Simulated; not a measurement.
## Te_H (0) in a 64-atom cell of AlH3 (R-3c)

How does the lattice of AlH3 (R-3c) respond to Te_H at charge 0, and which states lie at the filling edge? The model is a cell of 64 host atoms with 1 H taken out and 1 Te put in.

Calculated with an electronic-structure code; plane-wave PAW DFT, r2SCAN; relaxation and single points of a defect supercell.

## 1. Starting point

The cell holds 64 atoms: 16 Al, 47 H and 1 Te. Cell: a = 9.361 Å, b = 9.361 Å, c = 9.361 Å, α = 56.5°, β = 56.5°, γ = 56.5°. It derives from AlH3 (space group R-3c). Nearest the centre at fractional (0.375, 0.561, 0.689): Te28 at 0.00 Å, Al25 at 1.71 Å, Al58 at 1.71 Å, H13 at 2.41 Å, H29 at 2.41 Å, H23 at 2.41 Å, H31 at 2.41 Å, H32 at 2.42 Å.

Screening for the image-charge correction: ε∞ = (5.03, 5.03, 5.22), ε0 = (11.55, 11.55, 14.49), computed on the host (DFPT, PBEsol, on the LDA cell), and a cell off the functional's own equilibrium shifts the ionic part.

The cell's shortest repeat is 8.9 Å.

The total moment is held at 1 μB.

## 2. Geometry, r2SCAN

Random displacements of about 0.05 Å break the site symmetry at the start, so that the relaxation can reach a distorted minimum if there is one. Forces are taken at the zone centre alone. The electron count is odd, so at least one spin is unpaired; this run locks the moment at 1 μB.

The input, q0_M1.relax_smeared/input.yaml:

```yaml
crystal:
  lattice:
    - [4.43078852, 2.55811698, 7.83939977]
    - [-4.43078852, 2.55811698, 7.83939977]
    - [0.0, -5.11623385, 7.8393998]
  atoms:
    - { symbol: Al, position: [0.25, 0.25, 0.25] }
    - { symbol: Al, position: [0.0, 0.0, 0.0] }
    - { symbol: H, position: [0.18873475, 0.375, 0.06126525] }
    - { symbol: H, position: [0.375, 0.06126525, 0.18873475] }
    - { symbol: H, position: [0.43873475, 0.31126525, 0.125] }
    - { symbol: H, position: [0.125, 0.43873475, 0.31126525] }
    - { symbol: H, position: [0.31126525, 0.125, 0.43873475] }
    - { symbol: H, position: [0.06126525, 0.18873475, 0.375] }
    - { symbol: Al, position: [0.25, 0.25, 0.75] }
    - { symbol: Al, position: [0.0, 0.0, 0.5] }
    - { symbol: H, position: [0.18873475, 0.375, 0.56126525] }
    - { symbol: H, position: [0.375, 0.06126525, 0.68873475] }
    - { symbol: H, position: [0.43873475, 0.31126525, 0.625] }
    - { symbol: H, position: [0.125, 0.43873475, 0.81126525] }
    - { symbol: H, position: [0.31126525, 0.125, 0.93873475] }
    - { symbol: H, position: [0.06126525, 0.18873475, 0.875] }
    - { symbol: Al, position: [0.25, 0.75, 0.25] }
    - { symbol: Al, position: [0.0, 0.5, 0.0] }
    - { symbol: H, position: [0.18873475, 0.875, 0.06126525] }
    - { symbol: H, position: [0.375, 0.56126525, 0.18873475] }
    - { symbol: H, position: [0.43873475, 0.81126525, 0.125] }
    - { symbol: H, position: [0.125, 0.93873475, 0.31126525] }
    - { symbol: H, position: [0.31126525, 0.625, 0.43873475] }
    - { symbol: H, position: [0.06126525, 0.68873475, 0.375] }
    - { symbol: Al, position: [0.25, 0.75, 0.75] }
    - { symbol: Al, position: [0.0, 0.5, 0.5] }
    - { symbol: H, position: [0.18873475, 0.875, 0.56126525] }
    - { symbol: Te, position: [0.375, 0.56126525, 0.68873475] }
    - { symbol: H, position: [0.43873475, 0.81126525, 0.625] }
    - { symbol: H, position: [0.125, 0.93873475, 0.81126525] }
    - { symbol: H, position: [0.31126525, 0.625, 0.93873475] }
    - { symbol: H, position: [0.06126525, 0.68873475, 0.875] }
    - { symbol: Al, position: [0.75, 0.25, 0.25] }
    - { symbol: Al, position: [0.5, 0.0, 0.0] }
    - { symbol: H, position: [0.68873475, 0.375, 0.06126525] }
    - { symbol: H, position: [0.875, 0.06126525, 0.18873475] }
    - { symbol: H, position: [0.93873475, 0.31126525, 0.125] }
    - { symbol: H, position: [0.625, 0.43873475, 0.31126525] }
    - { symbol: H, position: [0.81126525, 0.125, 0.43873475] }
    - { symbol: H, position: [0.56126525, 0.18873475, 0.375] }
    - { symbol: Al, position: [0.75, 0.25, 0.75] }
    - { symbol: Al, position: [0.5, 0.0, 0.5] }
    - { symbol: H, position: [0.68873475, 0.375, 0.56126525] }
    - { symbol: H, position: [0.875, 0.06126525, 0.68873475] }
    - { symbol: H, position: [0.93873475, 0.31126525, 0.625] }
    - { symbol: H, position: [0.625, 0.43873475, 0.81126525] }
    - { symbol: H, position: [0.81126525, 0.125, 0.93873475] }
    - { symbol: H, position: [0.56126525, 0.18873475, 0.875] }
    - { symbol: Al, position: [0.75, 0.75, 0.25] }
    - { symbol: Al, position: [0.5, 0.5, 0.0] }
    - { symbol: H, position: [0.68873475, 0.875, 0.06126525] }
    - { symbol: H, position: [0.875, 0.56126525, 0.18873475] }
    - { symbol: H, position: [0.93873475, 0.81126525, 0.125] }
    - { symbol: H, position: [0.625, 0.93873475, 0.31126525] }
    - { symbol: H, position: [0.81126525, 0.625, 0.43873475] }
    - { symbol: H, position: [0.56126525, 0.68873475, 0.375] }
    - { symbol: Al, position: [0.75, 0.75, 0.75] }
    - { symbol: Al, position: [0.5, 0.5, 0.5] }
    - { symbol: H, position: [0.68873475, 0.875, 0.56126525] }
    - { symbol: H, position: [0.875, 0.56126525, 0.68873475] }
    - { symbol: H, position: [0.93873475, 0.81126525, 0.625] }
    - { symbol: H, position: [0.625, 0.93873475, 0.81126525] }
    - { symbol: H, position: [0.81126525, 0.625, 0.93873475] }
    - { symbol: H, position: [0.56126525, 0.68873475, 0.875] }
  host:
    repeats: [2, 2, 2]
    atoms:
      - { symbol: Al, position: [0.5, 0.5, 0.5] }
      - { symbol: Al, position: [0.0, 0.0, 0.0] }
      # ... 6 more atoms of the perfect host
basis:
  ecutwfc: 500
  xc_grid: 2
hamiltonian:
  xc: r2scan
  pseudopotentials: { kind: paw, paw: { folder: soft_1 } }
kpoints:
  mp_grid: { grid: [1, 1, 1] }
magnetization:
  spin_polarized: true
  initial_magnetization: 1
  spin_locking: { lock_magnetization: hard }
scf:
  occupations: { method: fermi_dirac, width: 0.01 }
  max_iter: 80
output:
  forces: true
  charged_corrections:
    epsilon: [5.03, 5.03, 5.22]
    static_epsilon: [11.55, 11.55, 14.49]
    defect_position: [0.375, 0.561265, 0.688735]
relax:
  f_tol: 0.01
  max_steps: 80
  random_displacement: { amplitude: 0.05, seed: 8025 }
checkpoint:
  write: "../q0_M1.relax_smeared.run"
  compress: false
  write_wavefunctions: true
  write_every: 100000
```

On the command line:

```sh
> dft run input.yaml --threads 4 --pin off --max-ram 7536MiB --backend cpu --events-out ev --progress --plain --runs-dir out
```

Numbers of over 12 decimals in the logs are rounded to 6 here.

The log of the run:

```text
[... repeated set-up lines and file paths are left out, and long positions are rounded to six places ...]
Warning: This run holds its total moment fixed (magnetization.spin_locking.lock_magnetization: hard) and mixes its density by anderson or broyden (scf.mixing.algorithm, typed or taken by auto). [...]
Engine: dft, aarch64-unknown-linux-gnu
Pseudopotentials: kind: paw
Pseudopotential: Al, paw, valence charge 3, recommended cutoff 500 eV (meta_gga), soft_1/Al.paw
Pseudopotential: H, paw, valence charge 1, recommended cutoff 500 eV (meta_gga), soft_1/H.paw
Pseudopotential: Te, paw, valence charge 16, recommended cutoff 500 eV (meta_gga), soft_1/Te.paw
Functional definition: r2SCAN
  parameter k0 = 0.174
  parameter k1 = 0.065
  parameter a1 = 4.9479
  exchange = r2scan_x(k0 = k0, k1 = k1, a1 = a1)
  correlation = r2scan_c
Crystal: 64 atoms, lattice volume = 533.133 Å³
Basis set: ecut = 500 eV, 13517 PW (Γ), exchange–correlation on 144×144×144 points (8 copies of the dense FFT grid, shifted against one another)
Bands: 120, of which v1, the nominal top of the filled ones, is band 56 counted from 1 (55 counted from 0)
Symmetry: 1 space group operations
k-points: 1
Non-local potential: Al, projectors of the file, l = 0: 2, l = 1: 2, l = 2: 1
Non-local potential: H, projectors of the file, l = 0: 2, l = 1: 1
Non-local potential: Te, projectors of the file, l = 0: 2, l = 1: 2, l = 2: 2, l = 3: 1
PAW form: soft (Blöchl's): semilocal exchange-correlation on the pseudo side does not see the compensation charge
PAW frozen core: Al, regenerated for the run's functional (the file was generated under x = pbe(κ = 0.804, μ = 0.219515), c = pbe(β = 0.066725))
PAW frozen core: Te, regenerated for the run's functional (the file was generated under x = pbe(κ = 0.804, μ = 0.219515), c = pbe(β = 0.066725))
PAW one-centre angular grid: Al, 302 points (default); XC on 160 Gauss nodes
PAW one-centre angular grid: H, 302 points (default); XC on 160 Gauss nodes
PAW one-centre angular grid: Te, 590 points (default); XC on 160 Gauss nodes
Initial density: superposition of atomic densities (chi_scale 0.1, normalization cell, long waves kept (reshape's long-wave potential 0.09 eV rms))
Starting moments: Σ|m| = 1 μB on 64 of 64 sites
Initial wavefunctions: pseudopotential atomic-orbital guess
Functional: x = r2scan, c = r2scan; τ floored in thin density (d = 2e-4 eV/Å³)
SCF iter   1: F=—  HF=-16373.930321 eV  |F-HF|=—  |Δ(HF+E_count)|=         —  Δρ=4.71e-2 (↑4.61e-2 ↓4.71e-2)  dr2=3.68e1  dr2_τ=1.16e-1  dr2_m=4.95e-2  M=1.000 μB ∫|m|=1.027 μB  β_m=1.20  ethr=3.10e-3  ⟨swp⟩=7.0  Hψ=1334  notcnv=0  defer=98
preconditioner: auto → Resta (q_TF=auto, 2.100 Å⁻¹)  ε∞=2.6  [insulator: Δε(μ)=0.373 eV  Ē_g=12.668 eV  σ=0.010 eV  W_gap=1.00  n_scr=70 (ndim 8)  ℏωp=16.2 eV  f_vac=0.000  D(μ)=0.00/eV (n_scr^D=0)  ε∞_Penn≈2.6]
spin=Collinear: Resta preconditioning applied to the charge; magnetization (m = ρ↑ − ρ↓) channel mixes plain (no charge-response kernel on spin).
SCF iter   2: F=—  HF=-16371.309287 eV  |F-HF|=—  |Δ(HF+E_count)|=    2.62e0  Δρ=3.33e-2 (↑3.33e-2 ↓3.30e-2)  dr2=1.84e1  dr2_τ=8.92e-2  dr2_m=1.24e-3  M=1.000 μB ∫|m|=1.162 μB  β_m=1.20  ethr=3.10e-3  ⟨swp⟩=2.5  Hψ=393  notcnv=0  defer=118  κ⁻¹=1.0e0(r=1)
SCF iter   3: F=—  HF=-16369.112589 eV  |F-HF|=—  |Δ(HF+E_count)|=    2.20e0  Δρ=5.32e-3 (↑5.30e-3 ↓5.32e-3)  dr2=8.01e-1  dr2_τ=3.07e-3  dr2_m=3.60e-3  M=1.000 μB ∫|m|=1.285 μB  β_m=1.20  ethr=3.10e-3  ⟨swp⟩=2.5  Hψ=322  notcnv=0  defer=118  κ⁻¹=1.0e-2(r=2)
SCF iter   4: F=—  HF=-16369.149982 eV  |F-HF|=—  |Δ(HF+E_count)|=   3.74e-2  Δρ=2.76e-3 (↑2.76e-3 ↓2.71e-3)  dr2=1.52e-1  dr2_τ=1.38e-3  dr2_m=1.03e-3  M=1.000 μB ∫|m|=1.194 μB  β_m=1.20  ethr=7.22e-4  ⟨swp⟩=2.0  Hψ=388  notcnv=0  defer=118  κ⁻¹=3.9e-3(r=3)
SCF iter   5: F=—  HF=-16369.187881 eV  |F-HF|=—  |Δ(HF+E_count)|=   3.79e-2  Δρ=1.35e-3 (↑1.35e-3 ↓1.35e-3)  dr2=1.87e-2  dr2_τ=4.69e-4  dr2_m=2.79e-4  M=1.000 μB ∫|m|=1.190 μB  β_m=1.20  ethr=1.37e-4  ⟨swp⟩=2.5  Hψ=236  notcnv=0  defer=118  κ⁻¹=4.7e-4(r=4)
SCF iter   6: F=—  HF=-16369.195835 eV  |F-HF|=—  |Δ(HF+E_count)|=   7.95e-3  Δρ=7.69e-4 (↑7.55e-4 ↓7.69e-4)  dr2=5.79e-3  dr2_τ=1.57e-4  dr2_m=6.85e-5  M=1.000 μB ∫|m|=1.202 μB  β_m=1.20  ethr=1.69e-5  ⟨swp⟩=3.0  Hψ=236  notcnv=0  defer=118  κ⁻¹=1.7e-4(r=5)
SCF iter   7: F=—  HF=-16369.200419 eV  |F-HF|=—  |Δ(HF+E_count)|=   4.58e-3  Δρ=1.62e-4 (↑1.62e-4 ↓1.61e-4)  dr2=5.07e-4  dr2_τ=4.41e-6  dr2_m=1.94e-5  M=1.000 μB ∫|m|=1.198 μB  β_m=1.20  ethr=5.21e-6  ⟨swp⟩=2.0  Hψ=236  notcnv=0  defer=118  κ⁻¹=2.0e-5(r=6)
SCF iter   8: F=—  HF=-16369.200777 eV  |F-HF|=—  |Δ(HF+E_count)|=   3.58e-4  Δρ=7.72e-5 (↑7.69e-5 ↓7.72e-5)  dr2=1.45e-4  dr2_τ=7.09e-7  dr2_m=7.94e-7  M=1.000 μB ∫|m|=1.194 μB  β_m=1.20  ethr=4.57e-7  ⟨swp⟩=2.0  Hψ=232  notcnv=0  defer=118  κ⁻¹=3.8e-6(r=7)
SCF iter   9: F=—  HF=-16369.200816 eV  |F-HF|=—  |Δ(HF+E_count)|=   3.87e-5  Δρ=3.14e-5 (↑3.05e-5 ↓3.14e-5)  dr2=1.74e-5  dr2_τ=1.44e-7  dr2_m=5.94e-7  M=1.000 μB ∫|m|=1.195 μB  β_m=1.20  ethr=1.30e-7  ⟨swp⟩=2.0  Hψ=233  notcnv=0  defer=118  κ⁻¹=5.7e-7(r=8)
SCF iter  10: F=—  HF=-16369.200825 eV  |F-HF|=—  |Δ(HF+E_count)|=   9.25e-6  Δρ=1.86e-5 (↑1.86e-5 ↓1.81e-5)  dr2=5.33e-6  dr2_τ=6.37e-8  dr2_m=3.05e-8  M=1.000 μB ∫|m|=1.195 μB  β_m=1.20  ethr=1.57e-8  ⟨swp⟩=2.0  Hψ=223  notcnv=0  defer=118  κ⁻¹=1.6e-7(r=8)
SCF iter  11: F=—  HF=-16369.200828 eV  |F-HF|=—  |Δ(HF+E_count)|=   2.96e-6  Δρ=7.58e-6 (↑7.58e-6 ↓6.95e-6)  dr2=6.46e-7  dr2_τ=1.04e-8  dr2_m=2.23e-8  M=1.000 μB ∫|m|=1.195 μB  β_m=1.20  ethr=2.25e-9  ⟨swp⟩=4.0  Hψ=571  notcnv=0  κ⁻¹=1.3e-6(r=8)
SCF iter  12: F=-16369.200829 eV  HF=-16369.200829 eV  |F-HF|=2.88e-8  |Δ(HF+E_count)|=   5.02e-7  Δρ=3.34e-6 (↑3.14e-6 ↓3.34e-6)  dr2=1.58e-7  dr2_τ=1.87e-9  dr2_m=3.01e-9  M=1.000 μB ∫|m|=1.195 μB  ethr=5.82e-10  ⟨swp⟩=3.5  Hψ=470  notcnv=0
SCF 1 converged in 12 iterations: F = -16369.200829 eV  dr2 = 1.58e-7
  greatest PAW one-centre occupation: 1.002 electrons in one spin orbital (limit 2), on the Te atom at site 27 (counted from 0), in its partial waves of l = 2
relax step   1: F+E_penalty+E_count = -16369.20082878 eV  Δ(F+E_penalty+E_count) = +0.000e0 eV  max|allowed force component| = 3.276e1 eV/Å  Δτ_max = 0.0000 Å  (12 SCF iters, dr2 threshold 2.50e-6 eV, accepted)
[... the SCF cycles and remarks between the steps are left out from here to the last step ...]
relax step   2: F+E_penalty+E_count = -16382.31620530 eV  Δ(F+E_penalty+E_count) = -1.312e1 eV  max|allowed force component| = 1.290e1 eV/Å  Δτ_max = 0.1950 Å  (8 SCF iters, dr2 threshold 1.00e-4 eV, accepted)
[...]
relax step   8: F+E_penalty+E_count = -16390.26564781 eV  Δ(F+E_penalty+E_count) = -6.339e-3 eV  max|allowed force component| = 9.717e-2 eV/Å  Δτ_max = 0.0388 Å  (7 SCF iters, dr2 threshold 1.11e-5 eV, accepted)
relax step   9: F+E_penalty+E_count = -16390.26970042 eV  Δ(F+E_penalty+E_count) = -4.053e-3 eV  max|allowed force component| = 1.971e-2 eV/Å  Δτ_max = 0.0223 Å  (8 SCF iters, dr2 threshold 1.85e-6 eV, accepted)
SCF iter   1: F=—  HF=-16390.269983 eV  |F-HF|=—  |Δ(HF+E_count)|=         —  Δρ=2.46e-4 (↑2.46e-4 ↓2.46e-4)  dr2=8.67e-4  dr2_τ=2.64e-5  dr2_m=3.07e-6  M=1.000 μB ∫|m|=1.231 μB  β_m=1.20  ethr=7.51e-6  ⟨swp⟩=5.0  Hψ=523  notcnv=0  defer=112
SCF iter   2: F=—  HF=-16390.269937 eV  |F-HF|=—  |Δ(HF+E_count)|=   4.64e-5  Δρ=1.78e-4 (↑1.78e-4 ↓1.78e-4)  dr2=4.52e-4  dr2_τ=1.59e-6  dr2_m=1.82e-7  M=1.000 μB ∫|m|=1.231 μB  β_m=1.20  ethr=7.81e-7  ⟨swp⟩=1.5  Hψ=277  notcnv=0  defer=112  κ⁻¹=1.0e0(r=1)
SCF iter   3: F=—  HF=-16390.269914 eV  |F-HF|=—  |Δ(HF+E_count)|=   2.33e-5  Δρ=4.62e-5 (↑4.57e-5 ↓4.62e-5)  dr2=3.22e-5  dr2_τ=9.22e-8  dr2_m=2.71e-7  M=1.000 μB ∫|m|=1.231 μB  β_m=1.20  ethr=4.07e-7  ⟨swp⟩=3.0  Hψ=239  notcnv=0  defer=112  κ⁻¹=6.8e-2(r=2)
SCF iter   4: F=—  HF=-16390.270025 eV  |F-HF|=—  |Δ(HF+E_count)|=   1.11e-4  Δρ=1.43e-5 (↑1.38e-5 ↓1.43e-5)  dr2=4.81e-6  dr2_τ=6.92e-9  dr2_m=2.10e-8  M=1.000 μB ∫|m|=1.231 μB  β_m=1.20  ethr=2.90e-8  ⟨swp⟩=2.5  Hψ=179  notcnv=0  defer=112  κ⁻¹=6.1e-3(r=3)
SCF iter   5: F=—  HF=-16390.270025 eV  |F-HF|=—  |Δ(HF+E_count)|=   9.73e-8  Δρ=5.06e-6 (↑5.06e-6 ↓4.69e-6)  dr2=3.40e-7  dr2_τ=3.29e-9  dr2_m=1.52e-8  M=1.000 μB ∫|m|=1.231 μB  β_m=1.20  ethr=4.34e-9  ⟨swp⟩=2.0  Hψ=239  notcnv=0  defer=112  κ⁻¹=8.5e-4(r=4)
SCF iter   6: F=—  HF=-16390.270025 eV  |F-HF|=—  |Δ(HF+E_count)|=   1.74e-7  Δρ=2.80e-6 (↑2.73e-6 ↓2.80e-6)  dr2=1.10e-7  dr2_τ=1.03e-9  dr2_m=1.38e-9  M=1.000 μB ∫|m|=1.231 μB  β_m=1.20  ethr=9.01e-11  ⟨swp⟩=4.0  Hψ=571  notcnv=0  κ⁻¹=1.8e-4(r=5)
SCF iter   7: F=—  HF=-16390.270025 eV  |F-HF|=—  |Δ(HF+E_count)|=   7.56e-8  Δρ=1.33e-6 (↑1.33e-6 ↓1.32e-6)  dr2=2.12e-8  dr2_τ=2.44e-10  dr2_m=5.27e-10  M=1.000 μB ∫|m|=1.231 μB  β_m=1.20  ethr=9.01e-11  ⟨swp⟩=4.0  Hψ=570  notcnv=0  κ⁻¹=4.0e-5(r=6)
SCF iter   8: F=-16390.270025 eV  HF=-16390.270025 eV  |F-HF|=3.09e-9  |Δ(HF+E_count)|=   2.62e-8  Δρ=5.15e-7 (↑5.15e-7 ↓5.03e-7)  dr2=3.22e-9  dr2_τ=3.05e-11  dr2_m=4.95e-11  M=1.000 μB ∫|m|=1.231 μB  ethr=1.91e-11  ⟨swp⟩=3.0  Hψ=465  notcnv=0
SCF 10 converged in 8 iterations: F = -16390.270025 eV  dr2 = 3.22e-9
relax step  10: F+E_penalty+E_count = -16390.27002485 eV  Δ(F+E_penalty+E_count) = -3.244e-4 eV  max|allowed force component| = 5.049e-3 eV/Å  Δτ_max = 0.0066 Å  (8 SCF iters, accepted)
NSCF: frozen V_eff on 1 k-points
the band table was solved once a step of the walk had ended and its energy, with any forces and stress, was formed, with the checks that follow a solve (1586 applications of the Hamiltonian). They found nothing against the state; [...]
iter 1 solved again at ethr=2.91e-12 eV; its pass at ethr=3.10e-3 eV (dr2=3.23e-9 eV) is discarded
SCF iter   1: F=—  HF=-16390.270025 eV  |F-HF|=—  |Δ(HF+E_count)|=         —  Δρ=5.14e-7 (↑5.14e-7 ↓5.03e-7)  dr2=3.22e-9  dr2_τ=3.05e-11  dr2_m=4.94e-11  M=1.000 μB ∫|m|=1.231 μB  β_m=1.20  ethr=2.91e-12  ⟨swp⟩=1.0  Hψ=666  notcnv=0
SCF iter   2: F=-16390.270025 eV  HF=-16390.270025 eV  |F-HF|=1.92e-9  |Δ(HF+E_count)|=   1.72e-9  Δρ=3.70e-7 (↑3.70e-7 ↓3.69e-7)  dr2=1.68e-9  dr2_τ=1.60e-11  dr2_m=3.73e-12  M=1.000 μB ∫|m|=1.231 μB  ethr=2.90e-12  ⟨swp⟩=3.0  Hψ=361  notcnv=0
SCF 11 converged in 2 iterations: F = -16390.270025 eV  dr2 = 1.68e-9
NSCF: frozen V_eff on 1 k-points
the band table was solved once a step of the walk had ended and its energy, with any forces and stress, was formed, with the checks that follow a solve (976 applications of the Hamiltonian). They found nothing against the state; [...]
SCF converged after 2 iterations
Stability not checked: this state was not tested for a lower state beside it, because the mixer in use, unlike msr1, does not test its closes by its own steps (another_mixer; see scf.mixing.algorithm and scf.lower_state_search)
Magnetization: 1.0000 μB (56.0000 up, 55.0000 down)
Absolute magnetization: 1.2266 μB (∫|ρ↑−ρ↓|, with the PAW one-centre terms)
Spin contamination: 0.0071 ħ² per cell (⟨S²⟩ above its minimum at these occupations)
Per-site moments (μB) at R_I (Å): [(0.00262859, 0.694751), (0.0019711, 0.691442), (0.00163732, 0.691693), [... 61 left out ...]
Free energy (F): -16390.270025 eV
Harris-Foulkes:  -16390.270025 eV  (|F-HF|=1.92e-9)
Internal energy: -16390.270025 eV  (E = F + TS)
E sigma→0 (E₀):  -16390.270025 eV
Fermi energy:    3.894512 (↑ 4.140766, ↓ 3.524886) eV
--- Per-component energies (eV) ---
  E_band       = -498.448479
  E_kinetic    = 1236.769913
  E_local      = -3171.185819  (includes V_loc(G=0)·N_el)
  E_nonlocal   = 234.411585
  E_hartree    = 1438.859501
  E_xc         = -1119.030127
  E_vxc        = -1226.647109  (∫ρ·V_xc dr)
  E_paw        = -12323.908618  (= ΣΔE_a)
  E_vpaw       = -501.756986  (= ΣTr[D̂ρ^β])
  E_aug_tail   = -0.004013  (compensation charges beyond the density's cutoff)
  E_vtau       = 52.244944  (kinetic-family band-sum trace: ∫τ·v_τ [+ j·A + Jᵃ·Aᵃ] dr)
  E_ewald      = -2685.505592
  E_core_change = -0.676856  (= ΣΔE_core)
  E_smearing   = -0.000000  (= −TS)
  E_closure    = -0.000000  (closes the sum)
  Σ components = -16390.270025   (vs F -16390.270025, Δ=0.00e0)
--- Forces (eV/Å), atoms counted from 1 ---
  atom   1  Al    -0.00148754     0.00022206     0.00033671
  atom   2  Al     0.00231600    -0.00032135    -0.00345337
  [... 10 atoms left out ...]
  atom  13  H      0.00134283    -0.00407830     0.00158861
  [... 9 atoms left out ...]
  atom  23  H     -0.00014152     0.00011510     0.00012790
  [... 1 atom left out ...]
  atom  25  Al     0.00190919    -0.00196670     0.00223275
  [... 1 atom left out ...]
  atom  27  H      0.00084165    -0.00148362     0.00224705
  atom  28  Te    -0.00313944    -0.00044942    -0.00315415
  atom  29  H     -0.00197704    -0.00143786    -0.00275476
  [... 1 atom left out ...]
  atom  31  H     -0.00021833     0.00097315    -0.00356333
  atom  32  H     -0.00074376     0.00107929     0.00090073
  [... 10 atoms left out ...]
  atom  43  H      0.00117572     0.00150759    -0.00181057
  [... 14 atoms left out ...]
  atom  58  Al    -0.00461386    -0.00395577     0.00180250
  [... 6 atoms left out ...]
  max |Σ_I F_I| component: 4.61e-5 eV/Å
--- Band table (eV) ---
  k-point 0 ↑: bands = ["-33.7728", "-33.7387", "-33.6693", "-33.5395", [... 112 left out ...] "13.8025", "13.9221", "14.0412", "14.1854"]
  k-point 0 ↓: bands = ["-33.6567", "-33.6306", "-33.5654", "-33.5211", [... 112 left out ...] "13.8528", "13.9717", "14.1132", "14.2611"]
--- Relaxed structure (10 steps of the walk, 10 accepted, 0 SCFs on fresh bases) ---
  F+E_penalty+E_count = -16390.27002485 eV   max|allowed force component| = 5.049e-3 eV/Å
  atoms:
    - { symbol: Al, position: [0.241266, 0.253630, 0.255104] }
    - { symbol: Al, position: [-0.007790, 0.007442, 0.011301] }
    [... 10 atoms left out ...]
    - { symbol: H, position: [0.454200, 0.290497, 0.580424] }
    [... 9 atoms left out ...]
    - { symbol: H, position: [0.319603, 0.619837, 0.429427] }
    [... 1 atom left out ...]
    - { symbol: Al, position: [0.216937, 0.794995, 0.764036] }
    [... 1 atom left out ...]
    - { symbol: H, position: [0.184826, 0.877743, 0.565684] }
    - { symbol: Te, position: [0.374936, 0.478151, 0.771907] }
    - { symbol: H, position: [0.430092, 0.820675, 0.630308] }
    [... 1 atom left out ...]
    - { symbol: H, position: [0.295393, 0.669464, 0.959786] }
    - { symbol: H, position: [0.018743, 0.717002, 0.899506] }
    [... 10 atoms left out ...]
    - { symbol: H, position: [0.730909, 0.350513, 0.533117] }
    [... 14 atoms left out ...]
    - { symbol: Al, position: [0.532746, 0.485923, 0.455101] }
    [... 6 atoms left out ...]
```

The job ended after 95 s (4 threads of Arm Neoverse V2, shared host; peak memory 1.1 GiB; 6.1 min of CPU time).

(Continued in part 2 of 2.)

[Logs are printed without paths, hosts, clocks, repeated set-up lines and the standing remarks that a program may print on its own settings, such as how far it seeks lower states.]

[Hosts, paths, dates, database ids (printed as entryN), source tags and the programs' standing remarks are cut or masked in the printed files.]

[A defect's name tells the site on which it was built; relaxed atoms can leave that site.]

[For some hosts the program warned that the k-mesh of the response run may be too coarse for force constants and the static dielectric constant; such warnings are not shown here.]
